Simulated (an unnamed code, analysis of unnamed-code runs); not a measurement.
## An added hole started on O in CrPO4 (Cmcm)

Aim: the energy barrier that a trapped hole meets when it moves from one O atom to another one nearby in CrPO4 (Cmcm). The model is a cell of 96 host atoms.

Program: the unnamed code. Level of theory: plane-wave PAW DFT, PBEsol+U; relaxation of all atoms of a supercell at fixed charge in a uniform background; PAW set soft_1. Results are calculated unless marked as measured.

### Step 1. Set-up

The cell holds 96 atoms: 16 Cr, 16 P and 64 O. Cell: a = 11.205 Å, b = 11.205 Å, c = 11.205 Å, α = 124.9°, β = 91.8°, γ = 113.3°. It derives from CrPO4 (space group Cmcm). Nearest the centre at fractional (0.248, 0.489, 0.382): P25 at 0.91 Å, O57 at 1.26 Å, O67 at 1.26 Å, O33 at 2.20 Å, O89 at 2.21 Å, O84 at 2.41 Å, Cr12 at 2.41 Å, O44 at 2.85 Å.

Hubbard terms: Cr d 4.5 eV, O p 5.0 eV. They were chosen, not fitted, to curb self-interaction in the shells named, the trial site's among them. The two sites are O67 and O57. The cell's shortest repeat is 10.4 Å. The host's moments were started antiferromagnetic in the unit cell, high spin.

### Step 2. The cell without the carrier

The neutral cell is relaxed first, from small random displacements, so that bond lengths and moments with the carrier can be set beside those of a relaxed cell without it.

The input, neutral.relax/input.yaml:

```yaml
crystal:
  lattice:
    - [-5.17847984, 7.79716018, 6.16009111]
    - [5.17847984, -7.79716015, 6.16009108]
    - [5.17847984, 7.79716015, -6.16009108]
  atoms:
    - { symbol: Cr, position: [0.0, 0.0, 0.0], spin: 3.0 }
    - { symbol: Cr, position: [0.0, 0.5, 0.5], spin: 3.0 }
    - { symbol: Cr, position: [0.25, 0.25, 0.5], spin: 3.0 }
[... 1 atom line left out ...]
    - { symbol: Cr, position: [0.5, 0.0, 0.5], spin: 3.0 }
[... 5 atom lines left out ...]
    - { symbol: Cr, position: [0.25, 0.25, 0.0], spin: -3.0 }
    - { symbol: Cr, position: [0.25, 0.75, 0.5], spin: -3.0 }
[... 1 atom line left out ...]
    - { symbol: Cr, position: [0.5, 0.5, 0.5], spin: -3.0 }
[... 2 atom lines left out ...]
    - { symbol: P, position: [0.049601, 0.375, 0.674601] }
[... 2 atom lines left out ...]
    - { symbol: P, position: [0.299601, 0.625, 0.174601] }
    - { symbol: P, position: [0.549601, 0.375, 0.174601] }
    - { symbol: P, position: [0.549601, 0.875, 0.674601] }
    - { symbol: P, position: [0.799601, 0.125, 0.174601] }
[... 1 atom line left out ...]
    - { symbol: P, position: [0.200399, 0.375, 0.325399] }
    - { symbol: P, position: [0.200399, 0.875, 0.825399] }
[... 1 atom line left out ...]
    - { symbol: P, position: [0.450399, 0.625, 0.825399] }
[... 3 atom lines left out ...]
    - { symbol: P, position: [0.950399, 0.625, 0.325399] }
    - { symbol: O, position: [0.139811, 0.251738, 0.141549] }
    - { symbol: O, position: [0.139811, 0.751738, 0.641549] }
[... 1 atom line left out ...]
    - { symbol: O, position: [0.389811, 0.501738, 0.641549] }
[... 7 atom lines left out ...]
    - { symbol: O, position: [0.360189, 0.748262, 0.358451] }
    - { symbol: O, position: [0.610189, 0.498262, 0.358451] }
[... 1 atom line left out ...]
    - { symbol: O, position: [0.860189, 0.248262, 0.358451] }
[... 1 atom line left out ...]
    - { symbol: O, position: [0.110189, 0.251738, 0.611928] }
[... 1 atom line left out ...]
    - { symbol: O, position: [0.360189, 0.001738, 0.611928] }
    - { symbol: O, position: [0.360189, 0.501738, 0.111928] }
[... 1 atom line left out ...]
    - { symbol: O, position: [0.610189, 0.751738, 0.611928] }
    - { symbol: O, position: [0.860189, 0.001738, 0.111928] }
[... 1 atom line left out ...]
    - { symbol: O, position: [0.139811, 0.498262, 0.388072] }
    - { symbol: O, position: [0.139811, 0.998262, 0.888072] }
    - { symbol: O, position: [0.389811, 0.248262, 0.388072] }
    - { symbol: O, position: [0.389811, 0.748262, 0.888072] }
[... 4 atom lines left out ...]
    - { symbol: O, position: [0.105892, 0.229177, 0.876715] }
    - { symbol: O, position: [0.105892, 0.729177, 0.376715] }
    - { symbol: O, position: [0.355892, 0.479177, 0.376715] }
    - { symbol: O, position: [0.355892, 0.979177, 0.876715] }
[... 4 atom lines left out ...]
    - { symbol: O, position: [0.102461, 0.479177, 0.623285] }
    - { symbol: O, position: [0.102461, 0.979177, 0.123285] }
[... 3 atom lines left out ...]
    - { symbol: O, position: [0.602461, 0.979177, 0.623285] }
    - { symbol: O, position: [0.852461, 0.229177, 0.123285] }
[... 2 atom lines left out ...]
    - { symbol: O, position: [0.144108, 0.520823, 0.123285] }
    - { symbol: O, position: [0.394108, 0.270823, 0.123285] }
    - { symbol: O, position: [0.394108, 0.770823, 0.623285] }
[... 4 atom lines left out ...]
    - { symbol: O, position: [0.147539, 0.270823, 0.376715] }
[... 4 atom lines left out ...]
    - { symbol: O, position: [0.647539, 0.770823, 0.376715] }
[... 1 atom line left out ...]
    - { symbol: O, position: [0.897539, 0.520823, 0.376715] }
basis:
  ecutwfc: 420
  xc_grid: 2
hamiltonian:
  xc: pbesol
  hubbard:
    sites: [{ species: Cr, l: d, u_eff: 4.5 }, { species: O, l: p, u_eff: 5.0 }]
    projectors: ortho-atomic
  pseudopotentials: { kind: paw, paw: { folder: soft_1 }, xc_functional: pbe }
kpoints:
  mp_grid: { grid: [1, 1, 1] }
magnetization:
  spin_polarized: true
  initial_magnetization: 0
  spin_locking: { lock_magnetization: hard }
scf:
  occupations: { method: fermi_dirac, width: 0.01 }
  max_iter: 120
  lower_state_search: "off"
output:
  forces: true
relax:
  f_tol: 0.02
  max_steps: 70
  random_displacement: { amplitude: 0.04, seed: 7918 }
checkpoint:
  write: "../neutral.relax.run"
  compress: false
  write_wavefunctions: true
  write_every: 100000
```

Command:

```console
dft run input.yaml --threads 8 --pin off --max-ram 17899MiB --backend cpu --events-out ev --progress --plain --runs-dir out
```

Numbers of over 12 decimals in the logs are rounded to 6 here.

What it wrote:

```text
[... repeated set-up lines and file paths are left out, and long positions are rounded to six places ...]
Engine: dft, aarch64-unknown-linux-gnu
Pseudopotentials: kind: paw
Pseudopotential: Cr, paw, valence charge 14, recommended cutoff 420 eV (normal), soft_1/Cr.paw
Pseudopotential: P, paw, valence charge 5, recommended cutoff 420 eV (normal), soft_1/P.paw
Pseudopotential: O, paw, valence charge 6, recommended cutoff 420 eV (normal), soft_1/O.paw
Functional definition: PBEsol
  exchange = pbesol_x
  correlation = pbesol_c
Crystal: 96 atoms, lattice volume = 994.915 Å³
Basis set: ecut = 420 eV, 19443 PW (Γ), exchange–correlation on 150×150×150 points (8 copies of the dense FFT grid, shifted against one another)
Bands: 440, of which v1, the nominal top of the filled ones, is band 344 counted from 1 (343 counted from 0)
Symmetry: 1 space group operations
k-points: 1
Non-local potential: Cr, projectors of the file, l = 0: 3, l = 1: 2, l = 2: 3, l = 3: 1
Non-local potential: P, projectors of the file, l = 0: 2, l = 1: 2, l = 2: 1
Non-local potential: O, projectors of the file, l = 0: 2, l = 1: 2, l = 2: 1
PAW form: soft (Blöchl's): semilocal exchange-correlation on the pseudo side does not see the compensation charge
PAW frozen core: Cr, regenerated for the run's functional, and the local potential with it (the file was generated under x = pbe(κ = 0.804, μ = 0.219515), c = pbe(β = 0.066725))
PAW frozen core: P, regenerated for the run's functional, and the local potential with it (the file was generated under x = pbe(κ = 0.804, μ = 0.219515), c = pbe(β = 0.066725))
[...]
atom  44  O      0.00123401    -0.00065869    -0.00128380
  [... 12 atoms left out ...]
  atom  57  O     -0.00102064     0.00099492     0.00097988
  [... 9 atoms left out ...]
  atom  67  O     -0.00023325    -0.00211715    -0.00058841
  [... 16 atoms left out ...]
  atom  84  O     -0.00097465     0.00000357    -0.00011871
  [... 4 atoms left out ...]
  atom  89  O     -0.00019111    -0.00119354     0.00006999
[...]
max |Σ_I F_I| component: 4.11e-5 eV/Å
--- Band table (eV) ---
  k-point 0 ↑: bands = ["-66.4541", "-66.4541", "-66.4537", "-66.4535", [... 432 left out ...] "16.9160", "16.9161", "16.9736", "16.9737"]
  k-point 0 ↓: bands = ["-66.4543", "-66.4539", "-66.4536", "-66.4535", [... 432 left out ...] "16.9159", "16.9161", "16.9735", "16.9736"]
Occupation matrices written to <dir>
--- Relaxed structure (5 steps of the walk, 5 accepted, 0 SCFs on fresh bases) ---
  F+E_penalty+E_count = -101206.02094093 eV   max|allowed force component| = 4.271e-3 eV/Å
  atoms:
    - { symbol: Cr, position: [-0.000422, -0.000570, -0.000330] }
    - { symbol: Cr, position: [-0.000451, 0.499399, 0.499661] }
[...]
- { symbol: Cr, position: [0.249568, 0.749439, 0.499677] }
    [... 1 atom left out ...]
    - { symbol: Cr, position: [0.499568, 0.499426, 0.499695] }
[...]
- { symbol: P, position: [0.199464, 0.374450, 0.324571] }
[...]
- { symbol: O, position: [0.141155, 0.251663, 0.143491] }
[...]
- { symbol: O, position: [0.357999, 0.747209, 0.355851] }
[...]
- { symbol: O, position: [0.141150, 0.497207, 0.389035] }
    [... 9 atoms left out ...]
    - { symbol: O, position: [0.353637, 0.475629, 0.377586] }
    [... 16 atoms left out ...]
    - { symbol: O, position: [0.395504, 0.773271, 0.621817] }
    [... 4 atoms left out ...]
    - { symbol: O, position: [0.151280, 0.273265, 0.377558] }
    [... 7 atoms left out ...]
[key lines of the parts left out:]
SCF converged after 2 iterations
Magnetization: 0.0000 μB (344.0000 up, 344.0000 down)
Free energy (F): -101206.020941 eV
Fermi energy:    7.278366 (↑ 7.278314, ↓ 7.278417) eV
```

It took 85 s on 8 threads of Arm Neoverse V2, shared host; peak memory 2.9 GiB; 11 min of CPU time.

The largest displacement from an ideal site is 0.042 Å.

(Part 1 of 2 ends here.)

[Logs are printed without paths, hosts, clocks, repeated set-up lines and the standing remarks that a program may print on its own settings, such as how far it seeks lower states.]

[Hosts, paths, dates, database ids (printed as entryN), source tags and the programs' standing remarks are cut or masked in the printed files.]
